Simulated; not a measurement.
# I-4 (COD entry) Al2CdS4, size series (112 atoms) under strain, part 2 of 3

How stiff is I-4 (COD entry) Al2CdS4, size series (112 atoms), and how do its levels respond to strain?

Kohn-Sham DFT, PBE, PAW (set soft_1), plane waves.

The cell: 32 Al, 16 Cd and 64 S. The Brillouin zone is sampled at Γ only.

So far. Step 2 (Single point at the start): The r.m.s. force at the start is 1.2 eV/Å. Step 3 (Cell and atoms relaxed): The relaxation converged after 5 steps, with a largest force component of 0.0053 eV/Å.

## (4) Single point at the relaxed geometry

The electronic structure is read at the final geometry, in a run of its own.

The input, input.yaml:

```yaml
crystal:
  lattice:
    - [11.28977, 0.0001, 8.0e-05]
    - [0.0001, 11.28749, -2.0e-05]
    - [0.00015, -3.0e-05, 20.51411]
  atoms:
    - { symbol: Al, position: [0.99887, 0.25035, 0.12501] }
    - { symbol: Al, position: [0.24883, 0.0003, 0.37501] }
    - { symbol: Al, position: [0.99888, 0.00034, 0.99996] }
    - { symbol: Al, position: [0.24888, 0.2503, 0.25002] }
    - { symbol: Cd, position: [0.24881, 0.25038, 0.99997] }
    - { symbol: Cd, position: [0.99891, 0.00028, 0.25002] }
    [... 100 atom lines left out ...]
    - { symbol: S, position: [0.61732, 0.8906, 0.93316] }
    - { symbol: S, position: [0.88033, 0.61009, 0.9332] }
    - { symbol: S, position: [0.85863, 0.86879, 0.81684] }
    - { symbol: S, position: [0.6391, 0.63182, 0.81679] }
    - { symbol: S, position: [0.8674, 0.6406, 0.68325] }
    - { symbol: S, position: [0.63041, 0.86006, 0.68324] }
kpoints:
  mp_grid: { grid: [1, 1, 1] }
hamiltonian:
  xc: pbe
  pseudopotentials: { kind: paw, paw: { folder: soft_1 } }
scf:
  occupations: { method: gaussian, width: 0.05 }
output:
  forces: true
  stress: true
  populations: true
  dos:
    method: { smearing: { sigma: 0.15 } }
    de: 0.1
    projected: { site_lists: { Al: [Al], Cd: [Cd], S: [S] } }
  eigenvalues: true
  write_density: true
  write_potential: true
  volumetric_format: npy
  elf: true
```

Started as:

```
> dft run input.yaml --threads 4 --pin off --max-ram 15872MiB --backend cpu --events-out ev --progress --plain --runs-dir out
```

Numbers of over 12 decimals in the logs are rounded to 6 here.

Output:

```text
[...]
Crystal: 112 atoms, lattice volume = 2614.178 Å³
Basis set: ecut = 420 eV, 51089 PW (Γ), exchange–correlation on 160×160×288 points (8 copies of the dense FFT grid, shifted against one another)
Bands: 512, of which v1, the nominal top of the filled ones, is band 400 counted from 1 (399 counted from 0)
Symmetry: 1 space group operations
[...]
k-points: 1
[...]
SCF iter   1: F=—  HF=-207129.390688 eV  |F-HF|=—  |Δ(HF+E_count)|=         —  Δρ=4.40e-2  dr2=5.32e1  ethr=3.10e-3  ⟨swp⟩=8.0  Hψ=2550  notcnv=0  defer=60
[...]
SCF iter   9: F=-207113.919136 eV  HF=-207113.919136 eV  |F-HF|=9.66e-9  |Δ(HF+E_count)|=   1.39e-6  Δρ=1.80e-6  dr2=8.95e-8  ethr=1.25e-11  ⟨swp⟩=21.0  Hψ=5091  notcnv=0
SCF 1 converged in 9 iterations: F = -207113.919136 eV  dr2 = 8.95e-8
[...]
SCF converged after 9 iterations
Free energy (F): -207113.919136 eV
[...]
Internal energy: -207113.919136 eV  (E = F + TS)
E sigma→0 (E₀):  -207113.919136 eV
Fermi energy:    5.372124 eV
[...]
--- Forces (eV/Å), atoms counted from 1 ---
  atom   1  Al    -0.00033593    -0.00199497    -0.00328041
  atom   2  Al    -0.00066152     0.00009248    -0.00114019
  atom   3  Al    -0.00076882     0.00042658    -0.00233349
  atom   4  Al     0.00166994     0.00063542    -0.00327386
  atom   5  Cd     0.00148903    -0.00074751    -0.00217491
  atom   6  Cd    -0.00036877     0.00096562    -0.00287619
  atom   7  S      0.00108620    -0.00066183     0.00468986
  atom   8  S      0.00033372    -0.00136147     0.00472687
  atom   9  S      0.00160904    -0.00248607    -0.00176592
  atom  10  S      0.00091437     0.00142709    -0.00307045
  atom  11  S      0.00258539     0.00143555     0.00219710
  atom  12  S     -0.00121799    -0.00349353     0.00540370
  atom  13  S     -0.00054764    -0.00176772     0.00078028
  atom  14  S     -0.00206400     0.00460534    -0.00101386
[...]
atom 111  S     -0.00141920    -0.00001845    -0.00335546
  atom 112  S     -0.00135480     0.00215958    -0.00343600
  max |Σ_I F_I| component: 3.68e-5 eV/Å
--- Stress (GPa, compression-positive) ---
        0.005665       0.001263      -0.000676
        0.001263       0.010475       0.000913
       -0.000676       0.000913      -0.004500
  P = ⅓ Tr σ = 0.0039 GPa (0.039 kbar)
--- Band table (eV) ---
[...]
--- Löwdin populations: 112 sites ---
  site symbol       q [e]
     0     Al      2.4884
     1     Al      2.4883
     2     Al      2.4450
[...]
111      S      6.4848
  spilling = 0.008547 (of n_electrons = 800.000000)
```

The job ended after 68 s (4 threads of Arm Neoverse V1, shared host; peak memory 3.6 GiB).

Numbers from this run:

| Property | Result |
| --- | --- |
| free energy | -207113.9191 eV |
| free energy per atom | -1849.2314 eV/atom |
| SCF cycles | 9 |
| pressure | 0.00388 GPa |
| r.m.s. force component | 0.00193 eV/Å |
| longest force | 0.00655 eV/Å |
| Fermi energy | 5.372 eV |
| gap (highest filled to lowest empty level) | 2.695 eV |
| spilling of the projection | 0.008547 |

Löwdin charges by element (they lack the spilled electrons, 0.061 e an atom on average):

```tsv
element	coordination	atoms	mean charge (e)	spread	least	most
Al	all	32	0.533	0.0217	0.511	0.555
Cd	all	16	1.30	0	1.30	1.30
S	all	64	-0.485	1.0e-4	-0.485	-0.485
```

States in the cell by windows of 1 eV, zero at the Fermi level; the larger projections on atomic orbitals stand beside the total:

```tsv
from (eV)	to (eV)	total	S p	Cd d	Al p	Al s	S s
-18	-14	0.0	0.0	0.0	0.0	0.0	0.0
-14	-13	32.2	0.6	0.4	2.7	5.7	22.0
-13	-12	95.8	0.6	2.0	16.7	2.6	72.3
-12	-9	0.0	0.0	0.0	0.0	0.0	0.0
-9	-8	159.1	5.3	150.4	1.0	0.8	1.4
-8	-7	0.9	0.0	0.9	0.0	0.0	0.0
-7	-6	25.2	14.9	0.6	1.2	7.1	0.8
-6	-5	34.6	21.0	0.6	2.9	5.7	1.5
-5	-4	63.1	42.2	1.0	9.7	2.3	2.5
-4	-3	75.7	58.4	0.9	10.9	0.8	1.8
-3	-2	101.3	88.6	1.4	6.4	0.4	1.9
-2	-1	84.1	78.0	1.3	1.7	0.2	1.0
-1	1	0.0	0.0	0.0	0.0	0.0	0.0
1	2	3.0	0.4	0.0	0.2	0.4	0.6
2	3	23.5	3.3	0.0	6.6	0.7	2.8
3	4	81.6	16.1	0.1	21.7	14.7	7.3
4	5	72.1	12.4	0.1	22.4	6.5	2.3
```

The stored curve holds about 672 of the 800 electrons; the rest, give or take the few that broadening carries across the Fermi level, lie in deeper levels below its range.

The levels nearest the highest filled one (over half full), pooled over k-points and spins:

```tsv
level less the highest filled one (eV)	occupation
-0.0196	2
-0.0193	2
-0.0188	2
-0.0187	2
-3.0e-4	2
0	2
2.70	0
3.38	0
3.38	0
3.49	0
3.49	0
3.59	0
```

ELF in the ac plane at fractional y = 0.000, with atoms of Al and Cd within 0.2 Å of it. It is the smooth field of the valence electrons, not physical close to the nuclei.

Ten even steps from '0' (0.01) to '9' (0.71), each cell a mean:
```
14886421013578621488642101357862
25799984369998632589998436999863
01245641226653100124664122664310
00013542135421000001354113542100
22235653245542222223565324564222
96322110001222589632211000122258
75321100000112477532110000011246
11124310002432111113431000243211
00000000000000000000000000000000
01355410003555200135541000355420
25888620015788733588862001478873
22442100000235311144210000023531
14886421013578621488642101357862
25799984369998632589998436999863
01245641126643100124564112664310
00013542135421000001354213542100
22235653245642222223565324564222
96322110001222589632211000122258
75321100000112467532110000011246
11124310002432111113431000243211
00000000000000000000000000000000
01355410003555200135541000355420
25888620015788733588862001478873
22442100000235312144210000013531
```
Columns run along a (11.3 Å), rows up along c (20.5 Å). Atoms in or near the plane, at fractional coordinates: Al at (0.25, 0.38), Al at (0.00, 0.00), Cd at (0.00, 0.25), Al at (0.25, 0.87), Al at (0.00, 0.50), Cd at (0.00, 0.75), Al at (0.75, 0.37), Al at (0.50, 0.00), Cd at (0.50, 0.25), Al at (0.75, 0.87), Al at (0.50, 0.50), Cd at (0.50, 0.75).

Electrostatic potential energy in the ac plane at fractional y = 0.000, with atoms of Al and Cd within 0.2 Å of it. With pseudopotentials it is smooth inside the atoms' cores, unlike the true potential.

Ten even steps from '0' (-18 eV) to '9' (11 eV), each cell a mean:
```
53478999999986345347899999998634
78888876678888877888887667888887
99988536743789999998853664378999
99988634534789999998863453478999
56788888788888765678888878888876
00268999999984000026899999998400
00378999999985100037899999998510
78899999999998877889999999999887
99999999999999999999999999999999
99999999999999999999999999999999
67889999999988766788999999998876
74378999999985367437899999998535
53478999999986345347899999998634
78888876678888877888887667888887
99988535743789999998852664378999
99988634534789999998863453478999
56888888788888765688888878888876
00268999999984000026899999998400
01378999999985100037899999998520
78899999999998877889999999999887
99999999999999999999999999999999
99999999999999999999999999999999
67889999999988766788999999998876
74378999999985366437899999998535
```
Columns run along a (11.3 Å; values clipped at the 3rd and 97th percentile), rows up along c (20.5 Å). Atoms in or near the plane, at fractional coordinates: Al at (0.25, 0.38), Al at (0.00, 0.00), Cd at (0.00, 0.25), Al at (0.25, 0.87), Al at (0.00, 0.50), Cd at (0.00, 0.75), Al at (0.75, 0.37), Al at (0.50, 0.00), Cd at (0.50, 0.25), Al at (0.75, 0.87), Al at (0.50, 0.50), Cd at (0.50, 0.75).

Between filled and empty levels lie 2.70 eV at Γ alone; the mesh holds the band edges only if they fold onto it, so the gap at this level can be narrower or closed, while semilocal functionals tend to narrow gaps against experiment. Mean Löwdin charges: Al +0.53, Cd +1.30, S -0.48 e (they miss 0.85 % of the electrons, so they add up to more than the cell's charge).

## (5) Volume -3 %

The relaxed cell is scaled evenly and the atoms are relaxed again; the stress at the end gives one point of P(V).

input.yaml, the sections that differ from step 4:

```yaml
crystal:
  lattice:
    - [11.17572, 0.0001, 8.0e-05]
    - [0.0001, 11.17347, -2.0e-05]
    - [0.00015, -3.0e-05, 20.30688]
  atoms:
    [... the 112 atom lines of step 4 ...]
output:
  forces: true
  eigenvalues: true
  stress: true
relax:
  f_tol: 0.05
  max_steps: 70
# kpoints, hamiltonian, scf: as in step 4
```

Output:

```text
Warning: output.stress: scf.convergence.dr2_threshold = 1e-7 eV (the SCF's general default) is looser than the 1.08e-8 eV advised for a printed stress (1e-10 eV for each atom of the cell: 112, of which 108 are counted). What an SCF threshold leaves in a stress goes as its square root, and in the free energy as the threshold itself, and one threshold admits the most on a small cell: [...]
[...]
Crystal: 112 atoms, lattice volume = 2535.752 Å³
Basis set: ecut = 420 eV, 49555 PW (Γ), exchange–correlation on 150×150×288 points (8 copies of the dense FFT grid, shifted against one another)
Bands: 512, of which v1, the nominal top of the filled ones, is band 400 counted from 1 (399 counted from 0)
Symmetry: 1 space group operations
[...]
k-points: 1
[...]
SCF iter   1: F=—  HF=-207129.203010 eV  |F-HF|=—  |Δ(HF+E_count)|=         —  Δρ=4.50e-2  dr2=5.36e1  ethr=3.10e-3  ⟨swp⟩=8.0  Hψ=2550  notcnv=0  defer=68
[...]
SCF iter   8: F=-207113.405439 eV  HF=-207113.405438 eV  |F-HF|=9.40e-7  |Δ(HF+E_count)|=   2.16e-5  Δρ=4.23e-6  dr2=5.33e-7  ethr=9.71e-10  ⟨swp⟩=15.0  Hψ=2957  notcnv=0
SCF 1 converged in 8 iterations: F = -207113.405439 eV  dr2 = 5.33e-7
[...]
relax step   1: F+E_penalty+E_count = -207113.40543927 eV  Δ(F+E_penalty+E_count) = +0.000e0 eV  max|allowed force component| = 1.599e-1 eV/Å  Δτ_max = 0.0000 Å  (8 SCF iters, dr2 threshold 6.25e-5 eV, accepted)
[...]
relax step   2: F+E_penalty+E_count = -207113.60203464 eV  Δ(F+E_penalty+E_count) = -1.966e-1 eV  max|allowed force component| = 7.234e-2 eV/Å  Δτ_max = 0.0277 Å  (7 SCF iters, accepted)
[...]
relax step   3: F+E_penalty+E_count = -207113.62375433 eV  Δ(F+E_penalty+E_count) = -2.172e-2 eV  max|allowed force component| = 4.148e-3 eV/Å  Δτ_max = 0.0102 Å  (7 SCF iters, accepted)
SCF converged after 7 iterations
Free energy (F): -207113.623754 eV
[...]
Internal energy: -207113.623754 eV  (E = F + TS)
E sigma→0 (E₀):  -207113.623754 eV
Fermi energy:    5.750487 eV
[...]
--- Forces (eV/Å), atoms counted from 1 ---
  atom   1  Al     0.00000771     0.00019410    -0.00013401
  atom   2  Al    -0.00014365     0.00010177    -0.00009667
  atom   3  Al    -0.00011944    -0.00000167     0.00014547
  atom   4  Al    -0.00000257     0.00019894    -0.00013747
  atom   5  Cd     0.00000091     0.00006182     0.00008232
  atom   6  Cd    -0.00013749     0.00006456    -0.00003607
  atom   7  S     -0.00199426     0.00083706     0.00410771
  atom   8  S      0.00195527    -0.00100152     0.00385105
  atom   9  S      0.00095102     0.00202487    -0.00380113
  atom  10  S     -0.00080539    -0.00193903    -0.00364177
  atom  11  S     -0.00205117     0.00080029     0.00373021
  atom  12  S      0.00217063    -0.00100969     0.00385638
  atom  13  S      0.00103147     0.00186950    -0.00399928
  atom  14  S     -0.00094411    -0.00215237    -0.00376079
[...]
atom 111  S      0.00092100     0.00185996    -0.00370674
  atom 112  S     -0.00094703    -0.00199772    -0.00364018
  max |Σ_I F_I| component: 2.95e-6 eV/Å
--- Stress (GPa, compression-positive) ---
        1.231177      -0.000016      -0.000540
       -0.000019       1.237536       0.000233
       -0.000540       0.000233       1.251994
  P = ⅓ Tr σ = 1.2402 GPa (12.402 kbar)
--- Band table (eV) ---
[...]
--- Relaxed structure (3 steps of the walk, 3 accepted, 0 SCFs on fresh bases) ---
  F+E_penalty+E_count = -207113.62375433 eV   max|allowed force component| = 4.148e-3 eV/Å
  atoms:
    - { symbol: Al, position: [0.998872, 0.250328, 0.124997] }
    - { symbol: Al, position: [0.248866, 0.000326967, 0.374994] }
    - { symbol: Al, position: [0.998867, 0.000329578, 0.999986] }
    - { symbol: Al, position: [0.248861, 0.250332, 0.249995] }
[...]
- { symbol: S, position: [0.632106, 0.862146, 0.682287] }
```

Elapsed: 2.3 min, on 4 threads; peak memory 3.5 GiB; 8.8 min of CPU time.

The program notes that the SCF threshold is loose for the stress.

The relaxation converged after 3 steps, 0.218 eV below its start, with a largest force component of 0.0041 eV/Å.

Volume -3 %: the energy stands 0.295 eV above that of the reference, at a pressure of 1.24 GPa.

## (6) Volume +3 %

The relaxed cell is scaled to another volume.

input.yaml, the sections that differ from step 5:

```yaml
crystal:
  lattice:
    - [11.40156, 0.0001, 8.0e-05]
    - [0.0001, 11.39925, -2.0e-05]
    - [0.00015, -3.0e-05, 20.71723]
  atoms:
    [... the 112 atom lines of step 4 ...]
# kpoints, hamiltonian, scf, output, relax: as in step 5
```

Output:

```text
[...]
Crystal: 112 atoms, lattice volume = 2692.602 Å³
Basis set: ecut = 420 eV, 52549 PW (Γ), exchange–correlation on 160×160×288 points (8 copies of the dense FFT grid, shifted against one another)
Bands: 512, of which v1, the nominal top of the filled ones, is band 400 counted from 1 (399 counted from 0)
Symmetry: 1 space group operations
[...]
k-points: 1
[...]
SCF iter   1: F=—  HF=-207128.688760 eV  |F-HF|=—  |Δ(HF+E_count)|=         —  Δρ=4.31e-2  dr2=5.29e1  ethr=3.10e-3  ⟨swp⟩=7.0  Hψ=2382  notcnv=0  defer=86
[...]
SCF iter   7: F=—  HF=-207113.460598 eV  |F-HF|=—  |Δ(HF+E_count)|=   9.52e-4  Δρ=1.84e-5  dr2=9.08e-6  ethr=5.20e-8  ⟨swp⟩=2.0  Hψ=744  notcnv=0  defer=104
SCF iter   8: F=-207113.460624 eV  HF=-207113.460623 eV  |F-HF|=1.20e-6  |Δ(HF+E_count)|=   2.46e-5  Δρ=4.52e-6  dr2=6.68e-7  ethr=1.13e-9  ⟨swp⟩=16.0  Hψ=3390  notcnv=0
SCF 1 converged in 8 iterations: F = -207113.460624 eV  dr2 = 6.68e-7
[...]
relax step   1: F+E_penalty+E_count = -207113.46062397 eV  Δ(F+E_penalty+E_count) = +0.000e0 eV  max|allowed force component| = 1.404e-1 eV/Å  Δτ_max = 0.0000 Å  (8 SCF iters, dr2 threshold 6.25e-5 eV, accepted)
[...]
relax step   2: F+E_penalty+E_count = -207113.62729546 eV  Δ(F+E_penalty+E_count) = -1.667e-1 eV  max|allowed force component| = 6.399e-2 eV/Å  Δτ_max = 0.0282 Å  (7 SCF iters, accepted)
[...]
relax step   3: F+E_penalty+E_count = -207113.64459611 eV  Δ(F+E_penalty+E_count) = -1.730e-2 eV  max|allowed force component| = 1.757e-3 eV/Å  Δτ_max = 0.0090 Å  (7 SCF iters, accepted)
SCF converged after 7 iterations
Free energy (F): -207113.644596 eV
[...]
Internal energy: -207113.644596 eV  (E = F + TS)
E sigma→0 (E₀):  -207113.644596 eV
Fermi energy:    5.016730 eV
[...]
Σ components = -207113.644596   (vs F -207113.644596, Δ=0.00e0)
--- Forces (eV/Å), atoms counted from 1 ---
  atom   1  Al    -0.00006421     0.00016609    -0.00008969
  atom   2  Al    -0.00009510     0.00013310    -0.00013223
  atom   3  Al    -0.00010573    -0.00004044     0.00009070
  atom   4  Al     0.00005805     0.00019031    -0.00013185
[...]
atom 112  S     -0.00028085    -0.00138876     0.00063442
  max |Σ_I F_I| component: 4.15e-6 eV/Å
--- Stress (GPa, compression-positive) ---
       -1.089413      -0.000037      -0.000457
       -0.000037      -1.083312       0.000197
       -0.000457       0.000197      -1.126880
  P = ⅓ Tr σ = -1.0999 GPa (-10.999 kbar)
--- Band table (eV) ---
[...]
--- Relaxed structure (3 steps of the walk, 3 accepted, 0 SCFs on fresh bases) ---
  F+E_penalty+E_count = -207113.64459611 eV   max|allowed force component| = 1.757e-3 eV/Å
  atoms:
    - { symbol: Al, position: [0.998871, 0.250329, 0.124995] }
    - { symbol: Al, position: [0.248866, 0.000328971, 0.374994] }
    - { symbol: Al, position: [0.998868, 0.000330415, 0.999986] }
    - { symbol: Al, position: [0.248861, 0.250331, 0.249993] }
[...]
- { symbol: S, position: [0.628713, 0.858143, 0.684105] }
```

Run time: 2.4 min. Hardware: 4 threads; peak memory 3.7 GiB; 9.4 min of CPU time.

The relaxation converged after 3 steps, 0.184 eV below its start, with a largest force component of 0.0018 eV/Å.

Volume +3 %: the energy stands 0.275 eV above that of the reference, at a pressure of -1.10 GPa.

## (7) Volume -6 %

The relaxed cell is scaled to another volume.

Input and log are left out; they have the form of those shown for this kind of step.

Run time: 2.2 min. Hardware: 4 threads of Arm Neoverse V1, shared host; peak memory 3.4 GiB; 8.6 min of CPU time.

The relaxation converged after 3 steps, 0.924 eV below its start, with a largest force component of 0.0097 eV/Å.

Volume -6 %: the energy stands 1.24 eV above that of the reference, at a pressure of 2.68 GPa.

## (8) Volume +6 %

The relaxed cell is scaled to another volume.

Input and log are left out; they have the form of those shown for this kind of step.

Elapsed: 2.4 min, on 4 threads of Arm Neoverse V1, shared host; peak memory 3.8 GiB.

The relaxation converged after 3 steps, 0.693 eV below its start, with a largest force component of 0.0061 eV/Å.

Volume +6 %: the energy stands 1.05 eV above that of the reference, at a pressure of -2.08 GPa.

## (9) Volume -10 %

The relaxed cell is scaled to another volume.

Input and log are left out; they have the form of those shown for this kind of step.

It took 2.5 min on 4 threads of Arm Neoverse V1, shared host; peak memory 3.2 GiB.

The relaxation converged after 4 steps, 2.78 eV below its start, with a largest force component of 0.018 eV/Å.

Volume -10 %: the energy stands 3.71 eV above that of the reference, at a pressure of 4.96 GPa.

(Part 2 of 3 ends here.)

[Logs are printed without paths, hosts, clocks, repeated set-up lines and the standing remarks that a program may print on its own settings, such as how far it seeks lower states.]

[Hosts, paths, dates, database ids (printed as entryN), source tags and the programs' standing remarks are cut or masked in the printed files.]
